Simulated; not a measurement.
# Collinear magnetic orders of NaNiO2

Wanted: the moments of NaNiO2 and the energy of each order that was tried.

Program: an electronic-structure code. Level of theory: PBE with U = 4.8 eV on Ni d; plane-wave spin-polarised DFT, collinear, default PAW files, self-consistent single point. Results are calculated unless marked as measured.

This is a report of a sequence of runs, with most program output left out.

### 1. The starting structure

The structure is monoclinic, space group P2_1/c (No. 14). Conventional cell: a = 5.402 Å, b = 3.001 Å, c = 5.007 Å, α = 90.00°, β = 106.48°, γ = 90.00°. Na has 6 O at 2.26 to 2.43 Å nearest. Ni has 6 O at 1.91 to 2.12 Å nearest. Nearest to O lie 3 Ni at 1.91 to 2.12 Å and 3 Na at 2.26 to 2.43 Å. Farther neighbours and most contacts between anions are not listed.

### 2. Order 1, typed as ferro ++

A self-consistent run from these starting moments shows which magnetic state they lead to.

All moments start parallel, the simplest order.

File input.yaml:

```yaml
crystal:
  lattice:
    - [5.4021418201, 0.0, 0.0]
    - [0.0, 3.0008834224, 0.0]
    - [-1.4207968781, 0.0, 4.8016514219]
  atoms:
    - { symbol: Na, position: [0.5, 0.5, 0.5] }
    - { symbol: Na, position: [0.5, 0.0, 0.0] }
    - { symbol: Ni, position: [0.0, 0.5, 0.0], spin: 2.0 }
    - { symbol: Ni, position: [0.0, 0.0, 0.5], spin: 2.0 }
    - { symbol: O, position: [0.80556009, 0.4557939, 0.26238291] }
    - { symbol: O, position: [0.80556009, 0.0442061, 0.76238291] }
    - { symbol: O, position: [0.19443991, 0.5442061, 0.73761709] }
    - { symbol: O, position: [0.19443991, 0.9557939, 0.23761709] }
magnetization:
  spin_polarized: true
kpoints:
  mp_grid: { grid: [6, 10, 6] }
hamiltonian:
  xc: pbe
  hubbard:
    sites: [{ species: Ni, l: d, u_eff: 4.8 }]
    projectors: ortho-atomic
scf:
  occupations: { method: fermi_dirac, width: 0.02 }
checkpoint:
  write: ground.run
  compress: false
  write_wavefunctions: false
  write_every: 100000
```

Started as:

```sh
dft run input.yaml --threads 4 --pin off --max-ram 8192MiB --backend cpu --events-out ev --progress --plain --runs-dir out
```

Run time: 2.3 min. Hardware: 4 threads of Arm Neoverse V1, shared host; peak memory 1.7 GiB.

Site moment by atom:

```
atom  site moment (μB)
 Na1             0.003
 Na2             0.003
 Ni3             0.948
 Ni4             0.948
  O5             0.003
  O6             0.003
  O7             0.003
  O8             0.003
```

The run ends ferromagnetic, with moments up to 0.948 μB.

### 3. Order 2, typed as antiferro +−

Now an order with opposed moments, at the same cutoff and smearing.

To compare like with like, the orbital state of the lowest run so far is carried over.

File input.yaml:

```yaml
crystal:
  lattice:
    - [5.4021418201, 0.0, 0.0]
    - [0.0, 3.0008834224, 0.0]
    - [-1.4207968781, 0.0, 4.8016514219]
  atoms:
    - { symbol: Na, position: [0.5, 0.5, 0.5] }
    - { symbol: Na, position: [0.5, 0.0, 0.0] }
    - { symbol: Ni, position: [0.0, 0.5, 0.0], spin: 2.0 }
    - { symbol: Ni, position: [0.0, 0.0, 0.5], spin: -2.0 }
    - { symbol: O, position: [0.80556009, 0.4557939, 0.26238291] }
    - { symbol: O, position: [0.80556009, 0.0442061, 0.76238291] }
    - { symbol: O, position: [0.19443991, 0.5442061, 0.73761709] }
    - { symbol: O, position: [0.19443991, 0.9557939, 0.23761709] }
magnetization:
  spin_polarized: true
kpoints:
  mp_grid: { grid: [6, 10, 6] }
hamiltonian:
  xc: pbe
  hubbard:
    occupation_matrices:
      a2_more:
        matrix:
          - [0.9958, -0.0088, -0.0055, -0.0044, 0.0037]
          - [-0.0088, 0.8107, -0.1158, -0.1165, 0.051]
          - [-0.0055, -0.1158, 0.9176, -0.0739, 0.0353]
          - [-0.0044, -0.1165, -0.0739, 0.9228, 0.0323]
          - [0.0037, 0.051, 0.0353, 0.0323, 0.9797]
      a2_less:
        matrix:
          - [0.9855, -0.0552, 0.0371, -0.039, -0.033]
          - [-0.0552, 0.5868, 0.0059, -0.2786, -0.0577]
          - [0.0371, 0.0059, 0.5407, 0.0305, 0.3228]
          - [-0.039, -0.2786, 0.0305, 0.8034, -0.058]
          - [-0.033, -0.0577, 0.3228, -0.058, 0.7599]
      a3_more:
        matrix:
          - [0.9958, -0.0088, 0.0055, -0.0044, -0.0037]
          - [-0.0088, 0.8107, 0.1158, -0.1165, -0.051]
          - [0.0055, 0.1158, 0.9176, 0.0739, 0.0353]
          - [-0.0044, -0.1165, 0.0739, 0.9228, -0.0323]
          - [-0.0037, -0.051, 0.0353, -0.0323, 0.9797]
      a3_less:
        matrix:
          - [0.9855, -0.0552, -0.0371, -0.039, 0.033]
          - [-0.0552, 0.5868, -0.0059, -0.2786, 0.0577]
          - [-0.0371, -0.0059, 0.5407, -0.0305, 0.3228]
          - [-0.039, -0.2786, -0.0305, 0.8034, 0.058]
          - [0.033, 0.0577, 0.3228, 0.058, 0.7599]
    sites:
      - { site: 2, l: d, u_eff: 4.8, starting_ns: [{ spin: up, occupation_matrix: a2_more }, { spin: down, occupation_matrix: a2_less }] }
      - { site: 3, l: d, u_eff: 4.8, starting_ns: [{ spin: up, occupation_matrix: a3_less }, { spin: down, occupation_matrix: a3_more }] }
    projectors: ortho-atomic
scf:
  occupations: { method: fermi_dirac, width: 0.02 }
  lower_state_search: "off"
checkpoint:
  write: ground.run
  compress: false
  write_wavefunctions: false
  write_every: 100000
```

It took 51 s on 4 threads; peak memory 1.3 GiB.

Site moment by atom:

```
atom  site moment (μB)
 Na1             0.003
 Na2            -0.003
 Ni3             0.942
 Ni4            -0.942
  O5            -0.076
  O6             0.076
  O7            -0.076
  O8             0.076
```

The run ends antiferromagnetic, with moments up to 0.942 μB, 1.12 meV an atom above the first run in free energy.

### 4. Start 3: antiferro q=(0,1/2,0) +−+−

Wavevectors q are in fractions of the reciprocal vectors of the first cell as typed.

The shells start from the occupation matrices of the lowest run so far, in the hope that the orders share one orbital state.

The cell is doubled to 16 atoms to hold this order.

File input.yaml:

```yaml
crystal:
  lattice:
    - [5.4021418201, 0.0, 0.0]
    - [0.0, 6.0017668448, 0.0]
    - [-1.4207968781, 0.0, 4.8016514219]
  atoms:
    - { symbol: Na, position: [0.5, 0.25, 0.5] }
    - { symbol: Na, position: [0.5, 0.75, 0.5] }
    - { symbol: Na, position: [0.5, 0.0, 0.0] }
    - { symbol: Na, position: [0.5, 0.5, 0.0] }
    - { symbol: Ni, position: [0.0, 0.25, 0.0], spin: 2.0 }
    - { symbol: Ni, position: [0.0, 0.75, 0.0], spin: -2.0 }
    - { symbol: Ni, position: [0.0, 0.0, 0.5], spin: 2.0 }
    - { symbol: Ni, position: [0.0, 0.5, 0.5], spin: -2.0 }
    - { symbol: O, position: [0.80556009, 0.22789695, 0.26238291] }
    - { symbol: O, position: [0.80556009, 0.72789695, 0.26238291] }
    - { symbol: O, position: [0.80556009, 0.02210305, 0.76238291] }
    - { symbol: O, position: [0.80556009, 0.52210305, 0.76238291] }
    - { symbol: O, position: [0.19443991, 0.27210305, 0.73761709] }
    - { symbol: O, position: [0.19443991, 0.77210305, 0.73761709] }
    - { symbol: O, position: [0.19443991, 0.47789695, 0.23761709] }
    - { symbol: O, position: [0.19443991, 0.97789695, 0.23761709] }
magnetization:
  spin_polarized: true
kpoints:
  mp_grid: { grid: [6, 5, 6] }
hamiltonian:
  xc: pbe
  hubbard:
    occupation_matrices:
      a2_more:
        matrix:
          - [0.9958, -0.0088, -0.0055, -0.0044, 0.0037]
          - [-0.0088, 0.8107, -0.1158, -0.1165, 0.051]
          - [-0.0055, -0.1158, 0.9176, -0.0739, 0.0353]
          - [-0.0044, -0.1165, -0.0739, 0.9228, 0.0323]
          - [0.0037, 0.051, 0.0353, 0.0323, 0.9797]
      a2_less:
        matrix:
          - [0.9855, -0.0552, 0.0371, -0.039, -0.033]
          - [-0.0552, 0.5868, 0.0059, -0.2786, -0.0577]
          - [0.0371, 0.0059, 0.5407, 0.0305, 0.3228]
          - [-0.039, -0.2786, 0.0305, 0.8034, -0.058]
          - [-0.033, -0.0577, 0.3228, -0.058, 0.7599]
      a3_more:
        matrix:
          - [0.9958, -0.0088, 0.0055, -0.0044, -0.0037]
          - [-0.0088, 0.8107, 0.1158, -0.1165, -0.051]
          - [0.0055, 0.1158, 0.9176, 0.0739, 0.0353]
          - [-0.0044, -0.1165, 0.0739, 0.9228, -0.0323]
          - [-0.0037, -0.051, 0.0353, -0.0323, 0.9797]
      a3_less:
        matrix:
          - [0.9855, -0.0552, -0.0371, -0.039, 0.033]
          - [-0.0552, 0.5868, -0.0059, -0.2786, 0.0577]
          - [-0.0371, -0.0059, 0.5407, -0.0305, 0.3228]
          - [-0.039, -0.2786, -0.0305, 0.8034, 0.058]
          - [0.033, 0.0577, 0.3228, 0.058, 0.7599]
    sites:
      - { site: 4, l: d, u_eff: 4.8, starting_ns: [{ spin: up, occupation_matrix: a2_more }, { spin: down, occupation_matrix: a2_less }] }
      - { site: 5, l: d, u_eff: 4.8, starting_ns: [{ spin: up, occupation_matrix: a2_less }, { spin: down, occupation_matrix: a2_more }] }
      - { site: 6, l: d, u_eff: 4.8, starting_ns: [{ spin: up, occupation_matrix: a3_more }, { spin: down, occupation_matrix: a3_less }] }
      - { site: 7, l: d, u_eff: 4.8, starting_ns: [{ spin: up, occupation_matrix: a3_less }, { spin: down, occupation_matrix: a3_more }] }
    projectors: ortho-atomic
scf:
  occupations: { method: fermi_dirac, width: 0.02 }
  lower_state_search: "off"
checkpoint:
  write: ground.run
  compress: false
  write_wavefunctions: false
  write_every: 100000
```

Wall time 2.5 min (4 threads); peak memory 1.7 GiB; 9.7 min of CPU time.

Site moment by atom:

```
atom  site moment (μB)
 Na1            -0.003
 Na2             0.003
 Na3            -0.003
 Na4             0.003
 Ni5             0.937
 Ni6            -0.937
 Ni7             0.937
 Ni8            -0.937
  O9            -0.138
 O10             0.138
 O11            -0.138
 O12             0.138
 O13             0.082
 O14            -0.082
 O15            -0.082
 O16             0.082
```

The run ends antiferromagnetic, with moments up to 0.937 μB, 1.24 meV an atom above the first run in free energy.

### 5. Start 4: antiferro q=(1/2,0,1/2) +−+−

The density is converged from the given moments; the state reached depends on that start.

To compare like with like, the orbital state of the lowest run so far is carried over.

This order needs a doubled cell of 16 atoms.

This run holds the same structure in another cell (a 5.402 → 10.804 Å, b 6.002 → 3.001 Å, c 5.007 → 6.238 Å, β 106.5 → 50.3°).

input.yaml, the sections that differ from step 4:

```yaml
crystal:
  lattice:
    - [10.8042836402, 0.0, 0.0]
    - [0.0, 3.0008834224, 0.0]
    - [3.981344942, 0.0, 4.8016514219]
  atoms:
    - { symbol: Na, position: [0.0, 0.5, 0.5] }
    - { symbol: Na, position: [0.5, 0.5, 0.5] }
    - { symbol: Na, position: [0.25, 0.0, 0.0] }
    - { symbol: Na, position: [0.75, 0.0, 0.0] }
    - { symbol: Ni, position: [0.0, 0.5, 0.0], spin: 2.0 }
    - { symbol: Ni, position: [0.5, 0.5, 0.0], spin: -2.0 }
    - { symbol: Ni, position: [0.75, 0.0, 0.5], spin: 2.0 }
    - { symbol: Ni, position: [0.25, 0.0, 0.5], spin: -2.0 }
    - { symbol: O, position: [0.27158859, 0.4557939, 0.26238291] }
    - { symbol: O, position: [0.77158859, 0.4557939, 0.26238291] }
    - { symbol: O, position: [0.02158859, 0.0442061, 0.76238291] }
    - { symbol: O, position: [0.52158859, 0.0442061, 0.76238291] }
    - { symbol: O, position: [0.72841141, 0.5442061, 0.73761709] }
    - { symbol: O, position: [0.22841141, 0.5442061, 0.73761709] }
    - { symbol: O, position: [0.97841141, 0.9557939, 0.23761709] }
    - { symbol: O, position: [0.47841141, 0.9557939, 0.23761709] }
kpoints:
  mp_grid: { grid: [3, 10, 6] }
# magnetization, hamiltonian, scf, checkpoint: as in step 4
```

Elapsed: 1.8 min, on 4 threads; peak memory 1.7 GiB.

The run ends antiferromagnetic, with moments up to 0.932 μB, 1.09 meV an atom above the first run in free energy.

### 6. Ranking

Lowest of the starts tried; no proof of the ground state. Ranking, by row:

```
                 typed order        final state  order kept  energy over the lowest (meV an atom)  energy (meV a magnetic atom)  largest moment (μB)  net moment (μB a cell)  atoms
                    ferro ++      ferromagnetic         yes                                     0                             0                0.948                       2      8
antiferro q=(1/2,0,1/2) +-+-  antiferromagnetic         yes                                 1.092                         4.368                0.932                       0     16
                antiferro +-  antiferromagnetic         yes                                 1.115                          4.46                0.942                       0      8
  antiferro q=(0,1/2,0) +-+-  antiferromagnetic         yes                                 1.243                         4.973                0.937                       0     16
```

### 7. What came out

| Item | Value |
| --- | --- |
| lowest state found | ferromagnetic (typed ferro ++) |
| largest site moment in that state | 0.948 μB |
| net moment a cell in that state | 2 μB |
| next state | antiferromagnetic, 4.37 meV a magnetic atom higher |

What this shows: Of the runs that finished, the ferromagnetic state from the start «ferro ++» lies lowest, with moments up to 0.948 μB, 4.4 meV a magnetic atom below the next, an antiferromagnetic state. The moments on Ni change by no more than 2 % between the orders, so they keep their size.

To bear in mind: Only 4 distinct collinear end states were compared; further patterns, canted and longer-period orders are not in the ranking. The cell is a computed entry of a database, at its computed volume; whether it is the phase that this substance takes at low temperature was not checked, so the results belong to this structure alone.

[Logs and program files are shortened in this print: banners, set-up blocks, solver, clock and traceback lines can be left out without a mark of their own.]

[Logs are printed without paths, hosts, clocks, repeated set-up lines and the standing remarks that a program may print on its own settings, such as how far it seeks lower states.]

[Hosts, paths, dates, database ids (printed as entryN), source tags and the programs' standing remarks are cut or masked in the printed files.]

[Where a cell is said to come from a database of computed structures, the database is the Materials Project.]
